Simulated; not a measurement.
# B_C (+1) in a 108-atom cell of SiC (P6_3mc)

One charge state (+1) of a substitutional impurity in SiC (P6_3mc), run in a cell of 108 host atoms with 1 C taken out and 1 B put in.

Main program and level: unnamed code; plane-wave PAW DFT, r2SCAN and HSE06; relaxation and single points of a defect supercell at fixed charge in a uniform background.

### 1. The structure

The cell holds 108 atoms: 54 Si, 53 C and 1 B. Its edges and angles: a = 9.236 Å, b = 9.236 Å, c = 15.108 Å, α = 90.0°, β = 90.0°, γ = 120.0°. It derives from SiC (space group P6_3mc). Nearest the centre at fractional (0.556, 0.444, 0.542): B59 at 0.00 Å, Si89 at 1.89 Å, Si53 at 1.89 Å, Si101 at 1.89 Å, Si51 at 1.89 Å, C23 at 3.08 Å, C47 at 3.08 Å, C11 at 3.08 Å. The cell carries charge +1.

Screening for the image-charge correction: ε∞ = (7.09, 7.09, 7.35), ε0 = (10.43, 10.43, 10.95), computed on the host (DFPT, PBEsol, on the r2SCAN cell), and a cell off the functional's own equilibrium shifts the ionic part.

The cell's shortest repeat is 9.2 Å.

### 2. Geometry, r2SCAN

Each atom starts 0.05 Å or so off its site in a random direction: a symmetric start keeps its symmetry, and would miss off-centre moves and Jahn–Teller distortions. Forces are taken at one point at (¼, ¼, ¼). The cell holds 1 electron fewer than the neutral one, with a uniform background that keeps it neutral on the whole.

The input, qp1.relax/input.yaml:

```yaml
crystal:
  lattice:
    - [3.07866498, 0.0, 0.0]
    - [-1.53933249, 2.66620208, 0.0]
    - [0.0, 0.0, 15.1078644]
  atoms:
    - { symbol: Si, position: [0.333333, 0.666667, 0.832985] }
    - { symbol: Si, position: [0.666667, 0.333333, 0.332985] }
    - { symbol: Si, position: [0.666667, 0.333333, 0.666501] }
    - { symbol: Si, position: [0.333333, 0.666667, 0.166501] }
    - { symbol: Si, position: [0.0, 0.0, 0.499722] }
    - { symbol: Si, position: [0.0, 0.0, 0.999722] }
    - { symbol: C, position: [0.0, 0.0, 0.874367] }
    - { symbol: C, position: [0.0, 0.0, 0.374367] }
    - { symbol: C, position: [0.333333, 0.666667, 0.707997] }
    - { symbol: C, position: [0.666667, 0.333333, 0.207997] }
    - { symbol: C, position: [0.666667, 0.333333, 0.541528] }
    - { symbol: C, position: [0.333333, 0.666667, 0.041528] }
  supercell: [3, 3, 1]
  defects: [{ substitution: { at: 58, symbol: B } }]
total_charge: 1
basis:
  ecutwfc: 500
  xc_grid: 2
hamiltonian:
  xc: r2scan
  pseudopotentials: { kind: paw, paw: { folder: soft_1 } }
kpoints:
  mp_grid: { grid: [1, 1, 1], shift: [0.25, 0.25, 0.25] }
scf:
  occupations: { method: fixed }
  max_iter: 80
output:
  forces: true
  charged_corrections:
    epsilon: [7.09, 7.09, 7.35]
    static_epsilon: [10.43, 10.43, 10.95]
    defect_position: [0.555556, 0.444444, 0.541529]
relax:
  f_tol: 0.02
  max_steps: 60
  random_displacement: { amplitude: 0.05, seed: 110 }
checkpoint:
  write: "../qp1.relax.run"
  compress: false
  write_wavefunctions: true
  write_every: 100000
```

On the command line:

```
$ dft run input.yaml --threads 8 --pin off --max-ram 18841MiB --backend cpu --events-out ev --progress --plain --runs-dir out
```

Numbers of over 12 decimals in the logs are rounded to 6 here.

The log of the run:

```text
[... repeated set-up lines and file paths are left out, and long positions are rounded to six places ...]
Engine: dft, aarch64-unknown-linux-gnu
Pseudopotentials: kind: paw
Pseudopotential: Si, paw, valence charge 4, recommended cutoff 500 eV (meta_gga), soft_1/Si.paw
Pseudopotential: C, paw, valence charge 4, recommended cutoff 500 eV (meta_gga), soft_1/C.paw
Pseudopotential: B, paw, valence charge 3, recommended cutoff 500 eV (meta_gga), soft_1/B.paw
Functional definition: r2SCAN
  parameter k0 = 0.174
  parameter k1 = 0.065
  parameter a1 = 4.9479
  exchange = r2scan_x(k0 = k0, k1 = k1, a1 = a1)
  correlation = r2scan_c
Crystal: 108 atoms, lattice volume = 1116.095 Å³
Basis set: ecut = 500 eV, 28399 PW (Γ), exchange–correlation on 144×144×240 points (8 copies of the dense FFT grid, shifted against one another)
Bands: 323, of which v1, the nominal top of the filled ones, is band 215 counted from 1 (214 counted from 0)
Symmetry: 1 space group operations
k-points: 1
Non-local potential: Si, projectors of the file, l = 0: 2, l = 1: 2, l = 2: 1
Non-local potential: C, projectors of the file, l = 0: 2, l = 1: 2, l = 2: 1
Non-local potential: B, projectors of the file, l = 0: 2, l = 1: 2, l = 2: 1
PAW form: soft (Blöchl's): semilocal exchange-correlation on the pseudo side does not see the compensation charge
PAW frozen core: Si, regenerated for the run's functional (the file was generated under x = pbe(κ = 0.804, μ = 0.219515), c = pbe(β = 0.066725))
PAW frozen core: C, regenerated for the run's functional (the file was generated under x = pbe(κ = 0.804, μ = 0.219515), c = pbe(β = 0.066725))
PAW frozen core: B, regenerated for the run's functional (the file was generated under x = pbe(κ = 0.804, μ = 0.219515), c = pbe(β = 0.066725))
PAW one-centre angular grid: Si, 302 points (default); XC on 160 Gauss nodes
PAW one-centre angular grid: C, 302 points (default); XC on 219 of its mesh's 2255 points in the sphere
PAW one-centre angular grid: B, 302 points (default); XC on 223 of its mesh's 2233 points in the sphere
Initial density: superposition of atomic densities (chi_scale 0.1, normalization cell, long waves kept (reshape's long-wave potential 0.20 eV rms))
Initial wavefunctions: pseudopotential atomic-orbital guess
Functional: x = r2scan, c = r2scan; τ floored in thin density (d = 2e-4 eV/Å³)
SCF iter   1: F=—  HF=-48103.158137 eV  |F-HF|=—  |Δ(HF+E_count)|=         —  Δρ=1.32e-1  dr2=2.46e2  dr2_τ=2.70e1  ethr=3.10e-3  ⟨swp⟩=5.0  Hψ=1111  notcnv=0  defer=102
preconditioner: auto → Resta (q_TF=auto, 2.327 Å⁻¹)  ε∞=3.9  [insulator: Δε(μ)=0.115 eV  Ē_g=13.606 eV  n_scr=244 (ndim 8)  ℏωp=23.0 eV  f_vac=0.000  ε∞_Penn≈3.9]
SCF iter   2: F=—  HF=-48042.451333 eV  |F-HF|=—  |Δ(HF+E_count)|=    6.07e1  Δρ=4.92e-2  dr2=2.65e1  dr2_τ=2.65e0  ethr=3.10e-3  ⟨swp⟩=3.0  Hψ=677  notcnv=0  defer=102
SCF iter   3: F=—  HF=-48043.865200 eV  |F-HF|=—  |Δ(HF+E_count)|=    1.41e0  Δρ=1.99e-2  dr2=5.44e0  dr2_τ=1.50e-1  ethr=3.10e-3  ⟨swp⟩=2.0  Hψ=506  notcnv=0  defer=105
SCF iter   4: F=—  HF=-48044.530126 eV  |F-HF|=—  |Δ(HF+E_count)|=   6.65e-1  Δρ=1.07e-2  dr2=4.86e0  dr2_τ=1.05e-1  ethr=1.26e-3  ⟨swp⟩=3.0  Hψ=391  notcnv=0  defer=105
SCF iter   5: F=—  HF=-48044.143757 eV  |F-HF|=—  |Δ(HF+E_count)|=   3.86e-1  Δρ=3.37e-3  dr2=2.13e-1  dr2_τ=1.07e-2  ethr=1.13e-3  ⟨swp⟩=3.0  Hψ=335  notcnv=0  defer=106
SCF iter   6: F=—  HF=-48044.117140 eV  |F-HF|=—  |Δ(HF+E_count)|=   2.66e-2  Δρ=1.61e-3  dr2=3.07e-2  dr2_τ=6.35e-4  ethr=4.96e-5  ⟨swp⟩=3.0  Hψ=387  notcnv=0  defer=106
SCF iter   7: F=—  HF=-48044.116547 eV  |F-HF|=—  |Δ(HF+E_count)|=   5.92e-4  Δρ=9.31e-4  dr2=2.24e-2  dr2_τ=8.52e-4  ethr=7.15e-6  ⟨swp⟩=3.0  Hψ=392  notcnv=0  defer=106
SCF iter   8: F=—  HF=-48044.114867 eV  |F-HF|=—  |Δ(HF+E_count)|=   1.68e-3  Δρ=2.51e-4  dr2=1.20e-3  dr2_τ=5.91e-5  ethr=5.20e-6  ⟨swp⟩=4.0  Hψ=424  notcnv=0  defer=106
SCF iter   9: F=—  HF=-48044.114398 eV  |F-HF|=—  |Δ(HF+E_count)|=   4.69e-4  Δρ=1.21e-4  dr2=2.26e-4  dr2_τ=6.10e-6  ethr=2.78e-7  ⟨swp⟩=2.0  Hψ=324  notcnv=0  defer=106
SCF iter  10: F=—  HF=-48044.114377 eV  |F-HF|=—  |Δ(HF+E_count)|=   2.07e-5  Δρ=3.79e-5  dr2=4.56e-5  dr2_τ=1.32e-6  ethr=5.26e-8  ⟨swp⟩=2.0  Hψ=383  notcnv=0  defer=106
SCF iter  11: F=-48044.114374 eV  HF=-48044.114375 eV  |F-HF|=4.23e-7  |Δ(HF+E_count)|=   2.54e-6  Δρ=9.68e-6  dr2=1.32e-6  dr2_τ=7.06e-8  ethr=2.33e-9  ⟨swp⟩=4.0  Hψ=919  notcnv=0
SCF 1 converged in 11 iterations: F = -48044.114374 eV  dr2 = 1.32e-6
  greatest PAW one-centre occupation: 0.670 electrons in one spin orbital (limit 2), on the C atom at site 56 (counted from 0), in its partial waves of l = 0
relax step   1: F+E_penalty+E_count = -48044.11437432 eV  Δ(F+E_penalty+E_count) = +0.000e0 eV  max|allowed force component| = 2.262e0 eV/Å  Δτ_max = 0.0000 Å  (11 SCF iters, dr2 threshold 1.00e-5 eV, accepted)
[... the SCF cycles and remarks between the steps are left out from here to the last step ...]
relax step   2: F+E_penalty+E_count = -48046.82740766 eV  Δ(F+E_penalty+E_count) = -2.713e0 eV  max|allowed force component| = 1.226e0 eV/Å  Δτ_max = 0.0642 Å  (7 SCF iters, dr2 threshold 1.00e-4 eV, accepted)
relax step   3: F+E_penalty+E_count = -48047.74004982 eV  Δ(F+E_penalty+E_count) = -9.126e-1 eV  max|allowed force component| = 5.249e-1 eV/Å  Δτ_max = 0.0932 Å  (6 SCF iters, dr2 threshold 9.40e-5 eV, accepted)
relax step   4: F+E_penalty+E_count = -48047.75096355 eV  Δ(F+E_penalty+E_count) = -1.091e-2 eV  max|allowed force component| = 6.452e-1 eV/Å  Δτ_max = 0.0886 Å  (6 SCF iters, dr2 threshold 5.05e-5 eV, accepted)
relax step   5: F+E_penalty+E_count = -48047.70532641 eV  Δ(F+E_penalty+E_count) = +4.564e-2 eV  max|allowed force component| = 8.761e-1 eV/Å  Δτ_max = 0.1121 Å  (6 SCF iters, dr2 threshold 7.62e-5 eV, rejected (line search))
relax step   6: F+E_penalty+E_count = -48047.79410740 eV  Δ(F+E_penalty+E_count) = -4.314e-2 eV  max|allowed force component| = 2.651e-1 eV/Å  Δτ_max = 0.0561 Å  (8 SCF iters, accepted)
relax step   7: F+E_penalty+E_count = -48047.81091843 eV  Δ(F+E_penalty+E_count) = -1.681e-2 eV  max|allowed force component| = 2.157e-1 eV/Å  Δτ_max = 0.0200 Å  (6 SCF iters, dr2 threshold 1.19e-5 eV, accepted)
relax step   8: F+E_penalty+E_count = -48047.82709889 eV  Δ(F+E_penalty+E_count) = -1.618e-2 eV  max|allowed force component| = 2.951e-1 eV/Å  Δτ_max = 0.0410 Å  (6 SCF iters, dr2 threshold 7.85e-6 eV, accepted)
relax step   9: F+E_penalty+E_count = -48047.84148065 eV  Δ(F+E_penalty+E_count) = -1.438e-2 eV  max|allowed force component| = 3.002e-1 eV/Å  Δτ_max = 0.0376 Å  (5 SCF iters, dr2 threshold 5.77e-5 eV, accepted)
relax step  10: F+E_penalty+E_count = -48047.62689060 eV  Δ(F+E_penalty+E_count) = +2.146e-1 eV  max|allowed force component| = 1.270e0 eV/Å  Δτ_max = 0.1934 Å  (6 SCF iters, dr2 threshold 9.01e-5 eV, rejected (line search))
relax step  11: F+E_penalty+E_count = -48047.86281892 eV  Δ(F+E_penalty+E_count) = -2.134e-2 eV  max|allowed force component| = 1.155e-1 eV/Å  Δτ_max = 0.0370 Å  (9 SCF iters, accepted)
relax step  12: F+E_penalty+E_count = -48047.85679621 eV  Δ(F+E_penalty+E_count) = +6.023e-3 eV  max|allowed force component| = 3.254e-1 eV/Å  Δτ_max = 0.0438 Å  (7 SCF iters, dr2 threshold 1.98e-6 eV, rejected (line search))
relax step  13: F+E_penalty+E_count = -48047.86748734 eV  Δ(F+E_penalty+E_count) = -4.668e-3 eV  max|allowed force component| = 9.995e-2 eV/Å  Δτ_max = 0.0123 Å  (8 SCF iters, accepted)
relax step  14: F+E_penalty+E_count = -48047.86618298 eV  Δ(F+E_penalty+E_count) = +1.304e-3 eV  max|allowed force component| = 1.152e-1 eV/Å  Δτ_max = 0.0113 Å  (6 SCF iters, dr2 threshold 1.48e-6 eV, rejected (line search))
relax step  15: F+E_penalty+E_count = -48047.86836992 eV  Δ(F+E_penalty+E_count) = -8.826e-4 eV  max|allowed force component| = 2.001e-2 eV/Å  Δτ_max = 0.0056 Å  (7 SCF iters, accepted)
relax step  16: F+E_penalty+E_count = -48047.86548410 eV  Δ(F+E_penalty+E_count) = +2.886e-3 eV  max|allowed force component| = 9.678e-2 eV/Å  Δτ_max = 0.0117 Å  (7 SCF iters, rejected (line search))
SCF iter   1: F=—  HF=-48047.870295 eV  |F-HF|=—  |Δ(HF+E_count)|=         —  Δρ=7.65e-4  dr2=1.02e-2  dr2_τ=3.85e-3  ethr=2.15e-5  ⟨swp⟩=5.0  Hψ=564  notcnv=0  defer=106
SCF iter   2: F=—  HF=-48047.869145 eV  |F-HF|=—  |Δ(HF+E_count)|=   1.15e-3  Δρ=3.58e-4  dr2=1.43e-3  dr2_τ=6.29e-5  ethr=2.36e-6  ⟨swp⟩=3.0  Hψ=495  notcnv=0  defer=106
SCF iter   3: F=—  HF=-48047.868913 eV  |F-HF|=—  |Δ(HF+E_count)|=   2.32e-4  Δρ=1.71e-4  dr2=3.72e-4  dr2_τ=6.92e-6  ethr=3.32e-7  ⟨swp⟩=2.0  Hψ=383  notcnv=0  defer=105
SCF iter   4: F=—  HF=-48047.868906 eV  |F-HF|=—  |Δ(HF+E_count)|=   7.55e-6  Δρ=6.81e-5  dr2=1.41e-4  dr2_τ=4.26e-6  ethr=8.66e-8  ⟨swp⟩=2.0  Hψ=383  notcnv=0  defer=105
SCF iter   5: F=—  HF=-48047.868932 eV  |F-HF|=—  |Δ(HF+E_count)|=   2.64e-5  Δρ=2.13e-5  dr2=3.91e-6  dr2_τ=2.04e-7  ethr=3.28e-8  ⟨swp⟩=2.0  Hψ=280  notcnv=0  defer=104
SCF iter   6: F=—  HF=-48047.868488 eV  |F-HF|=—  |Δ(HF+E_count)|=   4.44e-4  Δρ=5.36e-6  dr2=3.72e-7  dr2_τ=2.72e-8  ethr=9.10e-10  ⟨swp⟩=2.0  Hψ=424  notcnv=0  defer=102
SCF iter   7: F=-48047.868488 eV  HF=-48047.868488 eV  |F-HF|=4.66e-10  |Δ(HF+E_count)|=   7.23e-8  Δρ=1.21e-6  dr2=1.76e-8  dr2_τ=1.55e-9  ethr=2.33e-11  ⟨swp⟩=4.0  Hψ=961  notcnv=0
SCF 17 converged in 7 iterations: F = -48047.868488 eV  dr2 = 1.76e-8
relax step  17: F+E_penalty+E_count = -48047.86848826 eV  Δ(F+E_penalty+E_count) = -1.183e-4 eV  max|allowed force component| = 9.508e-3 eV/Å  Δτ_max = 0.0037 Å  (7 SCF iters, accepted)
NSCF: frozen V_eff on 1 k-points
the band table was solved once a step of the walk had ended and its energy, with any forces and stress, was formed, with the checks that follow a solve (1726 applications of the Hamiltonian). They found nothing against the state; [...]
iter 1 solved again at ethr=4.09e-12 eV; its pass at ethr=3.10e-3 eV (dr2=1.76e-8 eV) is discarded
SCF iter   1: F=—  HF=-48047.868488 eV  |F-HF|=—  |Δ(HF+E_count)|=         —  Δρ=1.21e-6  dr2=1.77e-8  dr2_τ=1.55e-9  ethr=4.09e-12  ⟨swp⟩=1.0  Hψ=898  notcnv=0
SCF iter   2: F=-48047.868488 eV  HF=-48047.868488 eV  |F-HF|=3.54e-9  |Δ(HF+E_count)|=   4.60e-9  Δρ=6.79e-7  dr2=3.39e-9  dr2_τ=1.79e-10  ethr=4.09e-12  ⟨swp⟩=3.0  Hψ=704  notcnv=0
SCF 18 converged in 2 iterations: F = -48047.868488 eV  dr2 = 3.39e-9
NSCF: frozen V_eff on 1 k-points
the band table was solved once a step of the walk had ended and its energy, with any forces and stress, was formed, with the checks that follow a solve (1039 applications of the Hamiltonian). They found nothing against the state; [...]
SCF converged after 2 iterations
Free energy (F): -48047.868488 eV
Harris-Foulkes:  -48047.868488 eV  (|F-HF|=3.54e-9)
Internal energy: -48047.868488 eV  (E = F + TS)
E sigma→0 (E₀):  -48047.868488 eV
Fermi energy:    9.173813 eV
--- Per-component energies (eV) ---
  E_band       = 1357.056014
  E_kinetic    = 7153.516015
  E_local      = -5087.958002  (includes V_loc(G=0)·N_el)
  E_nonlocal   = 2365.739227
  E_hartree    = 1727.771621
  E_xc         = -5452.673555
  E_vxc        = -6324.805156  (∫ρ·V_xc dr)
  E_paw        = -33451.838320  (= ΣΔE_a)
  E_vpaw       = -498.847695  (= ΣTr[D̂ρ^β])
  E_aug_tail   = 0.000800  (compensation charges beyond the density's cutoff)
  E_vtau       = 293.867497  (kinetic-family band-sum trace: ∫τ·v_τ [+ j·A + Jᵃ·Aᵃ] dr)
  E_ewald      = -15296.967430
  E_core_change = -5.458845  (= ΣΔE_core)
  E_smearing   = -0.000000  (= −TS)
  E_closure    = -0.000000  (closes the sum)
  E_deformation_potential = 18.093434  (in the stress; not in F)
  Σ components = -48047.868488   (vs F -48047.868488, Δ=0.00e0)
--- Forces (eV/Å), atoms counted from 1 ---
  atom   1  Si     0.00018974     0.00018372     0.00094583
  atom   2  Si    -0.00164421    -0.00038935    -0.00170766
  [... 8 atoms left out ...]
  atom  11  C     -0.00018205     0.00017752    -0.00080371
  [... 11 atoms left out ...]
  atom  23  C     -0.00173555    -0.00039166    -0.00014388
  [... 23 atoms left out ...]
  atom  47  C     -0.00084485     0.00168680     0.00035682
  [... 3 atoms left out ...]
  atom  51  Si    -0.00712553     0.00465350    -0.00064861
  [... 1 atom left out ...]
  atom  53  Si    -0.00949413    -0.00927335    -0.00041012
  [... 5 atoms left out ...]
  atom  59  B      0.00828119     0.00020200     0.00450471
  [... 11 atoms left out ...]
  atom  71  C     -0.00014313    -0.00119310     0.00115552
  [... 17 atoms left out ...]
  atom  89  Si     0.00735522     0.00075947     0.00657613
  [... 11 atoms left out ...]
  atom 101  Si     0.00507081     0.00745773     0.00098756
  [... 5 atoms left out ...]
  atom 107  C     -0.00080056    -0.00209451    -0.00002062
  [... 1 atom left out ...]
  max |Σ_I F_I| component: 6.70e-2 eV/Å
--- Charged-cell corrections in eV (Makov–Payne, q = +1.000 e, ε = [10.430, 10.430, 10.950]) ---
  F (periodic)     = -48047.868488  (uncorrected; the corrections below are reported, never added to it)
  E_corr1          = +0.166523  (monopole, q²α_M/2ε̄L, of the cell on which ε is isotropic)
  F Makov-Payne    = -48047.701966  (F + E_corr1; no measured alignment; for a localised charge, not one spread in a band: unchecked)
  no potential alignment in this run, which stands beside a crystal: run the host's input off dft write-host-input, and read the two finished runs by dft place-levels (neither reads a slab, a wire or a sheet, whose cell leaves a vacuum)
--- Band table (eV) ---
  k-point 0: bands = ["-6.4378", "-6.1620", "-5.9904", "-5.9073", [... 315 left out ...] "18.0842", "18.1128", "18.1426", "18.1649"]
--- Relaxed structure (17 steps of the walk, 12 accepted, 0 SCFs on fresh bases) ---
  F+E_penalty+E_count = -48047.86848826 eV   max|allowed force component| = 9.508e-3 eV/Å
  atoms:
    - { symbol: Si, position: [0.111870, 0.220302, 0.833287] }
    - { symbol: Si, position: [0.219800, 0.111128, 0.331536] }
    [... 8 atoms left out ...]
    - { symbol: C, position: [0.218688, 0.108706, 0.541593] }
    [... 11 atoms left out ...]
    - { symbol: C, position: [0.219729, 0.445415, 0.541741] }
    [... 23 atoms left out ...]
    - { symbol: C, position: [0.553089, 0.110681, 0.542760] }
    [... 3 atoms left out ...]
    - { symbol: Si, position: [0.560396, 0.439349, 0.671827] }
    [... 1 atom left out ...]
    - { symbol: Si, position: [0.325469, 0.326825, 0.496482] }
    [... 5 atoms left out ...]
    - { symbol: B, position: [0.548751, 0.451127, 0.543668] }
    [... 11 atoms left out ...]
    - { symbol: C, position: [0.554116, 0.780276, 0.541738] }
    [... 17 atoms left out ...]
    - { symbol: Si, position: [0.670837, 0.327699, 0.499345] }
    [... 11 atoms left out ...]
    - { symbol: Si, position: [0.672232, 0.674379, 0.496809] }
    [... 5 atoms left out ...]
    - { symbol: C, position: [0.890858, 0.781078, 0.541626] }
    [... 1 atom left out ...]
```

Elapsed: 4.3 min, on 8 threads of Arm Neoverse V1, shared host; peak memory 3.1 GiB.

Step by step:

| step | energy less that of the first step (eV) | largest force component (eV/Å) |
| --- | --- | --- |
| 1 | 0.0000 | 2.2624 |
| 2 | -2.7130 | 1.2265 |
| 3 | -3.6257 | 0.5249 |
| 4 | -3.6366 | 0.6452 |
| 5 | -3.5910 | 0.8761 |
| 6 | -3.6797 | 0.2651 |
| 7 | -3.6965 | 0.2157 |
| 8 | -3.7127 | 0.2951 |
| 9 | -3.7271 | 0.3002 |
| 10 | -3.5125 | 1.2696 |
| 11 | -3.7484 | 0.1155 |
| 12 | -3.7424 | 0.3254 |
| 13 | -3.7531 | 0.1000 |
| 14 | -3.7518 | 0.1152 |
| 15 | -3.7540 | 0.0200 |
| 16 | -3.7511 | 0.0968 |
| 17 | -3.7541 | 0.0095 |

Relaxation steps 5, 10, 12, 14, 16 were tried and not accepted.

The atoms that moved most (Å, from the sites as typed, ahead of the random displacement, the mean shift of all atoms taken out):

| atom | dx | dy | dz | length |
| --- | --- | --- | --- | --- |
| B59 | -0.095 | 0.057 | 0.030 | 0.114 |
| Si51 | 0.067 | -0.037 | 0.078 | 0.110 |
| Si53 | -0.043 | -0.048 | -0.051 | 0.083 |
| Si101 | 0.015 | 0.065 | -0.046 | 0.081 |
| Si89 | 0.064 | -0.041 | -0.008 | 0.076 |
| C104 | -0.016 | 0.042 | -0.035 | 0.058 |
| C56 | -0.042 | -0.003 | -0.036 | 0.055 |
| C93 | 0.038 | 0.004 | 0.039 | 0.055 |

The largest force component ends at 0.0095 eV/Å, within the tolerance of 0.02 eV/Å. The energy fell by 3.75 eV, counted from the randomly displaced start.

Neighbours of B59 at the end:

| atom | distance (Å) |
| --- | --- |
| Si101 | 1.924 |
| Si53 | 1.927 |
| Si51 | 1.945 |
| Si89 | 2.075 |
| C57 | 2.986 |
| C23 | 3.013 |
| C71 | 3.016 |
| C107 | 3.105 |
| C11 | 3.107 |
| C104 | 3.135 |
| C56 | 3.135 |
| C93 | 3.141 |
| C45 | 3.142 |
| C92 | 3.148 |
| C95 | 3.160 |
| C47 | 3.165 |

(Part 1 of 2 ends here.)

[Logs are printed without paths, hosts, clocks, repeated set-up lines and the standing remarks that a program may print on its own settings, such as how far it seeks lower states.]

[Hosts, paths, dates, database ids (printed as entryN), source tags and the programs' standing remarks are cut or masked in the printed files.]

[A defect's name tells the site on which it was built; relaxed atoms can leave that site.]

[For some hosts the program warned that the k-mesh of the response run may be too coarse for force constants and the static dielectric constant; such warnings are not shown here.]
